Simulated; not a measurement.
# Sensitivity of the G0W0 gap of Ge2Sb2Te5 (P-3m1)

Aim: change settings of a G0W0 run on Ge2Sb2Te5 (P-3m1) and see what moves.

Method: G0W0 on PBE, plane waves, PAW; PAW set soft_1.

### Step 1. The starting structure

The structure is trigonal, space group P-3m1 (No. 164). The conventional cell has a = 4.294 Å, b = 4.294 Å, c = 17.101 Å, α = 90.00°, β = 90.00°, γ = 120.00°. Ge has 6 Te at 3.00 to 3.04 Å nearest. Sb has 6 Te at 3.01 to 3.20 Å nearest. Nearest to Te lie 6 Ge at 3.04 Å. Nearest to Te lie 3 Ge at 3.00 Å and 3 Sb at 3.20 Å. Te has 3 Sb at 3.01 Å nearest. Farther neighbours and most contacts between anions are not listed.

The cell and positions are those that the Materials Project relaxed with its own functionals (PBE, PBE+U or r2SCAN), kept fixed. Spin-orbit coupling is left out unless a step names it.

### Step 2. The base run: 6×6×1 mesh, 219 empty bands, screening to 50 eV, PAW set soft_1 files

G0W0 replaces the xc potential by the self-energy, built once from these orbitals. Only a window of levels is corrected, while the sums run over the empty bands that the input names. This step takes PAW set soft_1 files.

The input, input.yaml:

```yaml
crystal:
  lattice:
    - [4.2940644248, 0.0, 0.0]
    - [-2.1470322124, 3.7187688774, 0.0]
    - [0.0, 0.0, 17.101346]
  atoms:
    - { symbol: Ge, position: [0.33333333, 0.66666667, 0.897105] }
    - { symbol: Ge, position: [0.66666667, 0.33333333, 0.102895] }
    - { symbol: Sb, position: [0.0, 0.0, 0.679932] }
    - { symbol: Sb, position: [0.0, 0.0, 0.320068] }
    - { symbol: Te, position: [0.0, 0.0, 0.0] }
    - { symbol: Te, position: [0.66666667, 0.33333333, 0.798458] }
    - { symbol: Te, position: [0.33333333, 0.66666667, 0.201542] }
    - { symbol: Te, position: [0.33333333, 0.66666667, 0.580108] }
    - { symbol: Te, position: [0.66666667, 0.33333333, 0.419892] }
kpoints:
  mp_grid: { grid: [6, 6, 1] }
hamiltonian:
  xc: pbe
  pseudopotentials: { kind: paw, paw: { folder: soft_1 } }
scf:
  occupations: { method: fixed }
gw:
  n_empty_bands: 219
  ecut_chi: 50
  qp_bands: [v3, c3]
  qp_kpoints: band_edges
  screening: { model: contour_deformation }
```

The run is started by

```
> dft run input.yaml --threads 2 --pin off --max-ram 92160MiB --backend cuda --events-out ev --progress --plain --runs-dir out --devices 1 --max-vram 13GiB
```

Numbers of over 12 decimals in the logs are rounded to 6 here.

The log of the run:

```text
GPUs: using 1 of 1 available (devices: 1).
Engine: dft, x86_64-unknown-linux-gnu
Pseudopotentials: kind: paw
Pseudopotential: Ge, paw, valence charge 14, recommended cutoff 420 eV (normal), soft_1/Ge.paw
Pseudopotential: Sb, paw, valence charge 15, recommended cutoff 420 eV (normal), soft_1/Sb.paw
Pseudopotential: Te, paw, valence charge 16, recommended cutoff 420 eV (normal), soft_1/Te.paw
Functional definition: PBE
  parameter kappa = 0.804
  parameter beta = 0.066725
  exchange = pbe_x(kappa = kappa, mu = beta*pi^2/3)
  correlation = pbe_c(beta = beta)
device memory: the entry about to start is reckoned to put 3.2 GiB on a device that reports 37.9 GiB free (of which the cap on the GPU budget leaves the run 13.0 GiB)
GPU FFT provider: cuFFT
GPU libraries: cuBLAS 13.8.2, cuFFT 12.4.0, cuSOLVER 12.3.4
Crystal: 9 atoms, lattice volume = 273.085 Å³
Basis set: ecut = 420 eV, 5295 PW (Γ)
Bands: 83, of which v1, the nominal top of the filled ones, is band 69 counted from 1 (68 counted from 0)
Symmetry: 12 space group operations
Space group: P-3m1 (ITA 164), of the structure as read, at distance tolerance 6.5e-5 Å
k-points: 7 of 36
Non-local potential: Ge, projectors of the file, l = 0: 2, l = 1: 2, l = 2: 3, l = 3: 1
Non-local potential: Sb, projectors of the file, l = 0: 2, l = 1: 2, l = 2: 2, l = 3: 1
Non-local potential: Te, projectors of the file, l = 0: 2, l = 1: 2, l = 2: 2, l = 3: 1
PAW form: soft (Blöchl's): semilocal exchange-correlation on the pseudo side does not see the compensation charge
PAW one-centre angular grid: Ge, 590 points (default); XC on 64 Gauss nodes
PAW one-centre angular grid: Sb, 590 points (default); XC on 64 Gauss nodes
PAW one-centre angular grid: Te, 590 points (default); XC on 64 Gauss nodes
Initial density: superposition of atomic densities (chi_scale 0.1, normalization cell, long waves kept (reshape's long-wave potential 0.31 eV rms))
Initial wavefunctions: pseudopotential atomic-orbital guess
GPU buffer pool allocated for 108000 grid points (all kernels)
GPU transforms: local potential and band sums: pruned to the plane-wave sphere, on 30×30×120
Functional: x = pbe(κ = 0.804, μ = 0.219515), c = pbe(β = 0.066725)
SCF iter   1: F=—  HF=-56460.932716 eV  |F-HF|=—  |Δ(HF+E_count)|=         —  Δρ=1.54e-2  dr2=1.05e1  ethr=3.10e-3  ⟨swp⟩=4.9  Hψ=1861  notcnv=0  defer=80
preconditioner: auto → Resta (q_TF=auto, 2.435 Å⁻¹)  ε∞=4.6  [insulator: Δε(μ)=0.115 eV  Ē_g=8.223 eV  n_scr=66 (ndim 8)  ℏωp=15.6 eV  f_vac=0.005  ε∞_Penn≈4.6]
SCF iter   2: F=—  HF=-56461.185860 eV  |F-HF|=—  |Δ(HF+E_count)|=   2.53e-1  Δρ=1.53e-2  dr2=1.73e1  ethr=3.10e-3  ⟨swp⟩=3.0  Hψ=761  notcnv=0  defer=71
[...]
--- Band table (eV; the first three rows and the last of 7) ---
  k-point 0: bands = [... 65 lower, 7.9629, 8.0884, 8.3973, 9.2318, 9.5063, 9.5063, 9.5514, 10.1500, ... 10 higher]
  k-point 1: bands = [... 65 lower, 7.9096, 8.1649, 8.5658, 9.0021, 9.7827, 9.8254, 10.3519, 10.4302, ... 10 higher]
  k-point 2: bands = [... 65 lower, 7.3755, 7.8749, 8.0577, 8.4474, 10.0894, 10.1562, 10.5569, 10.7322, ... 10 higher]
  k-point 6: bands = [... 65 lower, 6.9058, 8.4562, 8.4562, 8.5653, 9.9321, 9.9321, 10.1759, 11.9024, ... 10 higher]
--- G₀W₀: contour deformation, 8 samples at zero and on the imaginary axis and 1 off it, 36 q-points, 219 empty bands' worth ---
  eigenvalues of the whole cell's RPA ε∞ on this k-mesh (on a slab, of 1 + 4πα/V) = 59.3200, 213.8755, 213.8755; static W/v taken at q = 0 is 0.007209
  bands read: the sum over 288 bands ends inside a degenerate multiplet in 1 slot, whose members it reads at an even weight; the widest, k=0: bands 288 to 289 (counted from 1) at 1/2 each
  gw.qp_kpoints: band_edges: 5 of 7 stored k-points solved, in 1 pass; an edge of the gap read off the rows below is read off those points alone
    valence top: of the k-points left out ik 2 came nearest to being solved in a further pass, in band 69 (counted from 1, as in the quasiparticle table): it holds the edge there only if its correction is more favourable than any solved in that band by at least 0.784 eV; those differ by 0.082 eV
    conduction bottom: of the k-points left out ik 2 came nearest to being solved in a further pass, in band 70 (counted from 1, as in the quasiparticle table): it holds the edge there only if its correction is more favourable than any solved in that band by at least 0.572 eV; those differ by 0.101 eV
  `?` marks the rows in doubt; gw_qp.tsv's column doubts and the gw_qp event give each row's grounds
    ik  band        ε_KS         Σx   Σc(E_QP)       V_xc       Z   E_QP_lin       E_QP  E_QP is
     0    67      8.0884   -14.3311     0.4749   -14.1373  0.7425     8.3667     8.3695  root
     0    68      8.3973   -14.3874     0.6485   -13.9764  0.7418     8.6328     8.6348  root
     0    69      9.2318   -14.4066     0.3784   -14.2909  0.7456     9.4924     9.4945  root
     0    70      9.5063    -9.7141    -2.5745   -12.5162  0.7440     9.7387     9.7338  root
     0    71      9.5063    -9.7141    -2.5745   -12.5162  0.7440     9.7387     9.7338  root
     0    72      9.5514    -9.4169    -2.9371   -12.6244  0.7532     9.8374     9.8218  root ?
     1    67      8.1649   -15.3179     1.5016   -13.9314  0.7325     8.2793     8.2800  root
     1    68      8.5658   -15.2789     1.0741   -14.4269  0.7391     8.7860     8.7878  root
     1    69      9.0021   -14.6854     0.6279   -14.3037  0.7442     9.2461     9.2482  root
[...]
4    72     10.1115    -9.6825    -2.9384   -12.8914  0.7392    10.3978    10.3821  root ?
[...]
6    68      8.4562   -14.9834     1.1383   -14.0152  0.7378     8.6249     8.6262  root
     6    69      8.5653   -15.0921     1.0786   -14.1938  0.7399     8.7443     8.7456  root
     6    70      9.9321    -9.4197    -2.9683   -12.6519  0.7434    10.2080    10.1960  root
     6    71      9.9321    -9.4197    -2.9683   -12.6519  0.7434    10.2080    10.1960  root
     6    72     10.1759    -9.4592    -3.0328   -12.7633  0.7404    10.4636    10.4473  root ?
[key lines of the parts left out:]
SCF converged after 11 iterations
Free energy (F): -56460.360881 eV
Fermi energy:    9.231845 eV
```

Wall time 20 s (1 × NVIDIA H100 80GB HBM3 (shared by 6 runs) with 2 threads of AMD EPYC 7R13 (Zen 3), shared host); peak memory 1.4 GiB; 22 s of CPU time.

In the SCF lines HF is the Harris–Foulkes energy and dr2 the Hartree energy of the density residual, in eV; the loop may stop once dr2 is under the threshold and the program's other checks hold. Hψ counts applications of the Hamiltonian.

This step gave:

| Quantity | Value |
| --- | --- |
| bands summed | 288 |
| RPA ε∞ on this mesh (eigenvalues) | 59.32, 213.9, 213.9 |
| plane waves in the screening matrix | 229 |
| q-points in the mesh | 36 |
| G0W0 gap on the mesh | 0.2393 eV |
| k of the valence top | 0, 0, 0 |
| k of the conduction bottom | 0, 0, 0 |
| starting gap on the mesh | 0.2744 eV |
| Z at the valence top | 0.7456 |
| Z at the conduction bottom | 0.7440 |
| least direct G0W0 gap on the computed points | 0.2393 eV |

The gap on the mesh goes from 0.27 eV to 0.24 eV, a correction of −0.04 eV. Between the two edge states, bare exchange in place of the xc potential would open the gap by 2.92 eV, and correlation takes back 2.95 eV.

### Step 3. Variant: no symmetry

Edit input.yaml of step 2 so:

```diff
@@ -15,2 +15,3 @@
     - { symbol: Te, position: [0.66666667, 0.33333333, 0.419892] }
+  symmetry: { detect: false }
 kpoints:
@@ -23,4 +24,4 @@
 gw:
-  n_empty_bands: 219
-  ecut_chi: 50
+  n_empty_bands: 288
+  ecut_chi: 60
   qp_bands: [v3, c3]
```

The log of the run:

```text
GPUs: using 1 of 1 available (devices: 1).
[...]
GPU FFT provider: cuFFT
GPU libraries: cuBLAS 13.8.2, cuFFT 12.4.0, cuSOLVER 12.3.4
Crystal: 9 atoms, lattice volume = 273.085 Å³
Basis set: ecut = 420 eV, 5295 PW (Γ)
Bands: 83, of which v1, the nominal top of the filled ones, is band 69 counted from 1 (68 counted from 0)
Symmetry: 1 space group operations
k-points: 20 of 36 (time reversal used)
[...]
GPU buffer pool allocated for 108000 grid points (all kernels)
[...]
SCF iter   1: F=—  HF=-56460.932766 eV  |F-HF|=—  |Δ(HF+E_count)|=         —  Δρ=1.54e-2  dr2=1.05e1  ethr=3.10e-3  ⟨swp⟩=5.0  Hψ=5320  notcnv=0  defer=228
[...]
SCF iter  13: F=-56460.360881 eV  HF=-56460.360881 eV  |F-HF|=1.62e-8  |Δ(HF+E_count)|=   1.01e-8  Δρ=1.45e-6  dr2=3.25e-8  ethr=7.25e-11  ⟨swp⟩=11.8  Hψ=7833  notcnv=0
SCF 1 converged in 13 iterations: F = -56460.360881 eV  dr2 = 3.25e-8
[...]
NSCF: frozen V_eff on 20 k-points
[...]
G₀W₀ screening: q 1/20
[... further progress lines ...]
[...]
SCF converged after 13 iterations
Free energy (F): -56460.360881 eV
[...]
Internal energy: -56460.360881 eV  (E = F + TS)
E sigma→0 (E₀):  -56460.360881 eV
Fermi energy:    9.231837 eV
[...]
--- Band table (eV; the first three rows and the last of 20) ---
  k-point 0: bands = [... 65 lower, 7.9629, 8.0884, 8.3973, 9.2318, 9.5063, 9.5063, 9.5514, 10.1500, ... 10 higher]
  k-point 1: bands = [... 65 lower, 7.9096, 8.1649, 8.5658, 9.0021, 9.7827, 9.8254, 10.3519, 10.4302, ... 10 higher]
  k-point 2: bands = [... 65 lower, 7.3755, 7.8749, 8.0577, 8.4475, 10.0894, 10.1562, 10.5569, 10.7322, ... 10 higher]
  k-point 19: bands = [... 65 lower, 7.6079, 7.6997, 7.9244, 8.4053, 9.6885, 10.1903, 10.2595, 10.5010, ... 10 higher]
[...]
0    67      8.0884   -14.3311     0.3532   -14.1373  0.7414     8.2467     8.2477  root
     0    68      8.3973   -14.3874     0.5296   -13.9764  0.7406     8.5153     8.5159  root
     0    69      9.2318   -14.4066     0.2526   -14.2909  0.7441     9.3680     9.3687  root
     0    70      9.5063    -9.7141    -2.6710   -12.5162  0.7430     9.6383     9.6374  root
     0    71      9.5063    -9.7141    -2.6710   -12.5162  0.7430     9.6383     9.6374  root
     0    72      9.5514    -9.4169    -3.0249   -12.6244  0.7524     9.7364     9.7341  root
     1    67      8.1649   -15.3179     1.3867   -13.9314  0.7311     8.1652     8.1652  root
     1    68      8.5658   -15.2789     0.9487   -14.4269  0.7376     8.6620     8.6624  root
[...]
19    69      8.4053   -14.0973     0.5772   -13.6026  0.7402     8.4875     8.4879  root
    19    70      9.6885    -9.1052    -2.9493   -12.1789  0.7465     9.8137     9.8129  root
    19    71     10.1903    -9.3703    -3.1447   -12.6860  0.7434    10.3633    10.3612  root
    19    72     10.2595    -9.9003    -2.9035   -12.9632  0.7363    10.4206    10.4189  root
```

It took 84 s on 1 × NVIDIA H100 80GB HBM3 (shared by 6 runs) with 2 threads; peak memory 2.1 GiB; 2 min of CPU time.

The G0W0 gap on the mesh is 0.269 eV.

Against the base:

```csv
setting,base,variant
empty bands,219,288
screening cutoff (eV),50,60
symmetry detection,-,false
```

```csv
quantity,variant,base
starting gap on the mesh,0.274,0.274
G0W0 gap on the mesh,0.269,0.239
least direct G0W0 gap on the computed points,0.269,0.239
Z at the valence top,0.744,0.746
Z at the conduction bottom,0.743,0.744
```

### Step 4. Results

| Quantity | Value |
| --- | --- |
| base | 0.24 eV, 20 s |
| no symmetry | 0.27 eV, 84 s |

**Reading.** No symmetry: the gap moves by +0.03 eV and the time by a factor of 4.2. The variant differs from the base in empty bands, screening cutoff and symmetry detection together, so the change can't be laid to one of them. Symmetry itself changes the cost, not the physics. All runs here use a coarse mesh and modest cutoffs; they test settings and are not final values. The 6×6×1 mesh is coarse for this cell (its supercell is 17 Å along the shortest edge). The RPA ε∞ on it, from the PBE start, is 59.32 and 213.88; such meshes misread the long-range screening, most where the gap is narrow. With atoms this heavy and so narrow a gap, spin-orbit coupling can invert the bands. These scalar-relativistic gaps are then model values, not to be set against experiment, and a spin-orbit change taken from DFT can't simply be added. On this mesh the RPA ε∞ passes 90, more than nearly any semiconductor shows; a coarse mesh does this where one point with a narrow direct gap carries much weight. The screening is then too strong, and the G0W0 gap should not be taken as the material's.

[Paths, hosts, dates, memory and timing lines, banners, echoed tables and standing remarks are left out of the program output.]

[Logs are printed without paths, hosts, clocks, repeated set-up lines and the standing remarks that a program may print on its own settings, such as how far it seeks lower states.]

[Runs of the session that timed out or met a known fault of the program may be left out.]

[Cells called generated may have been cut or substituted from an entry of the Crystallography Open Database or the Materials Project.]

[Hosts, paths, dates, database ids (printed as entryN), source tags and the programs' standing remarks are cut or masked in the printed files.]
